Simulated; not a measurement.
# Computing U for Eu and Ni in EuNi2Ge2, part 2 of 2

Aim: a Hubbard U for Eu and Ni in EuNi2Ge2 from linear response.

functionals named at each step; plane waves, U on orthogonalised atomic orbitals unless named otherwise, collinear spin, no spin–orbit coupling.

So far. Step 4 (PBE, one cell): U on Eu is 6.55 eV. All images of the site are shifted together here, so the value is not converged.

## 5. PBE, q-mesh 2×2×2

Level of this step: PBE with U on Eu f by linear response and U on Ni d by linear response, ortho-atomic projectors.

A mesh of wavevectors stands for a supercell in which the shifted site is farther from its images.

File input.yaml:

```yaml
crystal:
  lattice:
    - [-2.05314955, 2.05314955, 5.024630128]
    - [2.05314955, -2.05314955, 5.024630128]
    - [2.05314955, 2.05314955, -5.024630128]
  atoms:
    - { symbol: Eu, position: [0.0, 0.0, 0.0], spin: 7.6 }
    - { symbol: Ni, position: [0.25, 0.75, 0.5] }
    - { symbol: Ni, position: [0.75, 0.25, 0.5] }
    - { symbol: Ge, position: [0.63527249, 0.63527249, 0.0] }
    - { symbol: Ge, position: [0.36472751, 0.36472751, 0.0] }
magnetization:
  spin_polarized: true
kpoints:
  mp_grid: { grid: [10, 10, 10] }
hamiltonian:
  xc: pbe
  hubbard:
    sites:
      - { species: Eu, l: f, u_eff: linear-response }
      - { species: Ni, l: d, u_eff: linear-response }
    projectors: ortho-atomic
    lr: { qmesh: [2, 2, 2] }
scf:
  occupations: { method: fermi_dirac, width: 0.1 }
output:
  eigenvalues: true
```

Launch:

```
$ dft run input.yaml --threads 4 --pin off --max-ram 8192MiB --backend cpu --events-out ev --progress --plain --runs-dir out
```

Numbers of over 12 decimals in the logs are rounded to 6 here.

Output:

```text
[...]
LR-U cycle 1: input U_eff = [0.000, 0.000, 0.000] eV
Crystal: 5 atoms, lattice volume = 84.724 Å³
Basis set: ecut = 420 eV, 1677 PW (Γ)
Bands: 54, of which v1, the nominal top of the filled ones, is band 41 counted from 1 (40 counted from 0)
Symmetry: 16 space group operations
[...]
k-points: 102 of 1000
[...]
Starting moments: Σ|m| = 7.6 μB on 1 of 5 sites
[...]
SCF iter  29: F=-29038.954628 eV  HF=-29038.954628 eV  |F-HF|=0.00e0  |Δ(HF+E_count)|=    0.00e0  Δρ=2.46e-8 (↑2.37e-8 ↓2.46e-8)  dr2=8.00e-13  dr2_m=2.33e-13  M=6.893 μB ∫|m|=6.955 μB  ethr=1.98e-12 (applied; sched 1.00e-12)  ⟨swp⟩=2.0  Hψ=19519  notcnv=0
SCF 1 converged in 29 iterations: F = -29038.954628 eV  dr2 = 8.00e-13
[...]
LR-U reference ψ shed before the perturbed-orbit SCFs — 0.27 GiB of wavefunction and exchange-operator storage released
NSCF: frozen V_eff on 102 k-points
[...]
DFPT response loops at q = (0, -0.5, 0) (fractional): preconditioner auto → Kerker (q_TF=auto, 2.708 Å⁻¹) (partly filled bands, converged f_vac=0.000); β = 1.00, the filter's whole step (`scf.mixing.beta` (0.30) is not read by the response loops under this deck's `scf.mixing.preconditioner`; to damp them name `kerker` or `kerker_dos`, under which they read `scf.mixing.beta`, and type it under 1.00, their step now; both keys bind the ground state too); Broyden in place of MSR1
[...]
LR-U cycle 1: largest |computed − input| of the U and V asked for = 8.7822 eV
LR-U result after 1 cycle(s), on the 2×2×2 q mesh at shift [0, 0, 0]:
[...]
q = [0.0000, 0.0000, 0.0000], weight 0.1250: sites [0, 1] shifted on 102 pairs of k-points with 54 bands, 18 passes, the loops' stops and last bands leave some 5.5e-5 eV⁻¹ in χ
[...]
SCF 2 converged in 18 iterations: F = -29030.931540 eV  dr2 = 1.06e-8
[...]
SCF converged after 18 iterations
Magnetization: 7.2066 μB (44.1033 up, 36.8967 down)
Absolute magnetization: 7.2369 μB (∫|ρ↑−ρ↓|, with the PAW one-centre terms)
[...]
Per-site moments (μB) at R_I (Å): [(6.908988, 1.322497), (0.022156, 0.971318), (0.022156, 0.971318), (0.00161258, 0.971318), (0.00161258, 0.971318)]
Free energy (F): -29030.931540 eV
[...]
Internal energy: -29030.840161 eV  (E = F + TS)
E sigma→0 (E₀):  -29030.885850 eV
Entropy (-TS):   -0.091379 eV (-18.276 meV/atom)
Fermi energy:    13.541155 eV
[...]
--- Band table (eV; the first three rows and the last of 204) ---
  k-point 0 ↑: bands = [... 37 lower, 11.9127, 11.9502, 11.9502, 11.9625, 11.9908, 12.6614, 12.6614, 14.1070, ... 9 higher]
  k-point 1 ↑: bands = [... 37 lower, 11.8860, 11.9417, 11.9535, 11.9852, 12.0067, 12.6660, 12.7768, 13.8660, ... 9 higher]
  k-point 2 ↑: bands = [... 37 lower, 11.8717, 11.9228, 11.9547, 11.9853, 12.1518, 12.6073, 12.8962, 13.4747, ... 9 higher]
  k-point 101 ↓: bands = [... 37 lower, 15.2625, 16.5138, 17.0896, 17.2955, 17.2955, 18.7633, 19.4578, 20.0016, ... 9 higher]
Occupation matrices written to <dir>
```

Wall time 16 min (4 threads of Arm Neoverse V2, shared host); peak memory 4.3 GiB.

The response of each shell:

```tsv
site	electrons	χ₀ (1/eV)	χ (1/eV)	U (eV)
Eu1	6.672	-1.711	-0.1324	6.95
Ni2 and 1 alike	8.928	-0.6904	-0.09762	8.78
```

For Eu1 the on-site elements alone give 1/χ₀ − 1/χ = 6.97 eV, the inverses of the full matrices 6.92 eV, and the program reports 6.95 eV, after an interpolation towards a dense mesh that it makes on unshifted meshes and on single cells of several shells. The state, moments and gap printed next belong to the closing SCF at this U.

Read from the output:

```
magnetization  : 7.207 μB
final state    : ferromagnetic
largest moment : 6.909 μB
```

U on Eu is 6.95 eV here against 6.55 eV (+6 %) in the run that differs in the way the response is sampled alone (PBE, one cell), at 8.9 times its CPU time.

## 6. PBE, one cell, self-consistent

This input is changed on purpose, to see how the response run answers a poor choice.

input.yaml, the sections that differ from step 5:

```yaml
kpoints:
  mp_grid: { grid: [13, 13, 13] }
hamiltonian:
  xc: pbe
  hubbard:
    sites:
      - { species: Eu, l: f, u_eff: self-consistent }
      - { species: Ni, l: d, u_eff: self-consistent }
    projectors: ortho-atomic
    lr: { max_cycles: 2, mixing: 1.0 }
scf:
  occupations: { method: fermi_dirac, width: 0.1 }
  max_iter: 100
# crystal, magnetization, output: as in step 5
```

Output:

```text
Engine: dft, aarch64-unknown-linux-gnu
Pseudopotentials: kind: paw
Pseudopotential: Eu, paw, valence charge 17, recommended cutoff 420 eV (normal), Eu.paw
Pseudopotential: Ni, paw, valence charge 18, recommended cutoff 420 eV (normal), Ni.paw
Pseudopotential: Ge, paw, valence charge 14, recommended cutoff 420 eV (normal), Ge.paw
Functional definition: PBE
  parameter kappa = 0.804
  parameter beta = 0.066725
[...]
Σ components = -29031.137571   (vs F -29031.137571, Δ=0.00e0)
  E_U(N_0), held occupations = 6.564794283 eV
End of that report.
Error: did not converge after 2 iterations: delta_u = 5.38e0 (threshold 1.00e-2); raise `hamiltonian.hubbard.lr.max_cycles` if the trajectory of U, or of V, is still contracting at the cap, lower `hamiltonian.hubbard.lr.mixing` if it oscillates, or tighten the series' stop (on a deck `hamiltonian.hubbard.lr.dr2_threshold`, and on a hybrid `hamiltonian.hubbard.lr.occupation_tol` too) if it scatters with no trend
[key lines of the parts left out:]
Magnetization: 7.2057 μB (44.1028 up, 36.8972 down)
Free energy (F): -29031.137571 eV
Fermi energy:    13.551235 eV
```

Run time: 7.9 min. Hardware: 4 threads; peak memory 2.4 GiB.

No converged result was reached; the numbers in the log don't describe the system.

The program's message: “Error: did not converge after 2 iterations: delta_u = 5.38e0 (threshold 1.00e-2); raise `hamiltonian.hubbard.lr.max_cycles` if the trajectory of U, or of V, is still contracting at the cap, lower `ham …”

The fault put into the input: too few cycles.

## 7. PBE, shifted q-mesh 2×2×2

A mesh of wavevectors stands for a supercell in which the shifted site is farther from its images; shifted off q = 0, it leaves out the wavevector at which all images move together.

input.yaml, the sections that differ from step 6:

```yaml
kpoints:
  mp_grid: { grid: [12, 12, 12] }
hamiltonian:
  xc: pbe
  hubbard:
    sites:
      - { species: Eu, l: f, u_eff: linear-response }
      - { species: Ni, l: d, u_eff: linear-response }
    projectors: ortho-atomic
    lr: { qmesh: [2, 2, 2], qmesh_shift: [0.5, 0.5, 0.5] }
scf:
  occupations: { method: fermi_dirac, width: 0.1 }
# crystal, magnetization, output: as in step 6
```

Output:

```text
Engine: dft, aarch64-unknown-linux-gnu
Pseudopotentials: kind: paw
Pseudopotential: Eu, paw, valence charge 17, recommended cutoff 420 eV (normal), Eu.paw
Pseudopotential: Ni, paw, valence charge 18, recommended cutoff 420 eV (normal), Ni.paw
Pseudopotential: Ge, paw, valence charge 14, recommended cutoff 420 eV (normal), Ge.paw
Functional definition: PBE
  parameter kappa = 0.804
  parameter beta = 0.066725
  exchange = pbe_x(kappa = kappa, mu = beta*pi^2/3)
  correlation = pbe_c(beta = beta)
[...]
LR-U reference ψ shed before the perturbed-orbit SCFs — 0.43 GiB of wavefunction and exchange-operator storage released
NSCF: frozen V_eff on 163 k-points
NSCF: frozen V_eff on 1020 k-points
DFPT response loops at q = (0.25, -0.25, 0.25) (fractional): preconditioner auto → Kerker (q_TF=auto, 2.708 Å⁻¹) (partly filled bands, converged f_vac=0.000); β = 1.00, the filter's whole step (`scf.mixing.beta` (0.30) is not read by the response loops under this deck's `scf.mixing.preconditioner`; to damp them name `kerker` or `kerker_dos`, under which they read `scf.mixing.beta`, and type it under 1.00, their step now; both keys bind the ground state too); Broyden in place of MSR1
```

Wall time 16 min (4 threads); peak memory 5.8 GiB.

The run was stopped unfinished when the time set aside for it ran out, so what it printed is not taken as a result.

## 8. Side by side

```tsv
run	k-mesh	state of the response	U(Eu) (eV)	U(Ni) (eV)	largest moment at that U (μB)	CPU time
PBE	11×11×11	-	0	0	6.63	1.7 min
PBE, one cell	10×10×10	chosen order	6.55	8.69	6.90	7.1 min
PBE, q-mesh 2×2×2	10×10×10	chosen order	6.95	8.78	6.91	63 min
```

## 9. What came out

```
U(Eu), one-shot value on the finest mesh : 6.95 eV
range of U(Eu) over these recipes        : 6.55 to 6.95 eV
```

What this shows: Linear response puts U for Eu in EuNi2Ge2 at 7.0 eV (PBE, q-mesh 2×2×2), and the recipes tried spread from 6.5 to 7.0 eV. The cheapest one-shot value (PBE, one cell) is 6.55 eV and that on the finest mesh (PBE, q-mesh 2×2×2) 6.95 eV, -6 % apart, at 8.9 times the CPU time. The magnetic states on which the responses were measured: chosen order; 1 start finished among the 2 run to choose the order.

[Logs and program files are shortened in this print: banners, set-up blocks, solver, clock and traceback lines can be left out without a mark of their own.]

[Logs are printed without paths, hosts, clocks, repeated set-up lines and the standing remarks that a program may print on its own settings, such as how far it seeks lower states.]

[Hosts, paths, dates, database ids (printed as entryN), source tags and the programs' standing remarks are cut or masked in the printed files.]

[Where a cell is said to come from a database of computed structures, the database is the Materials Project.]
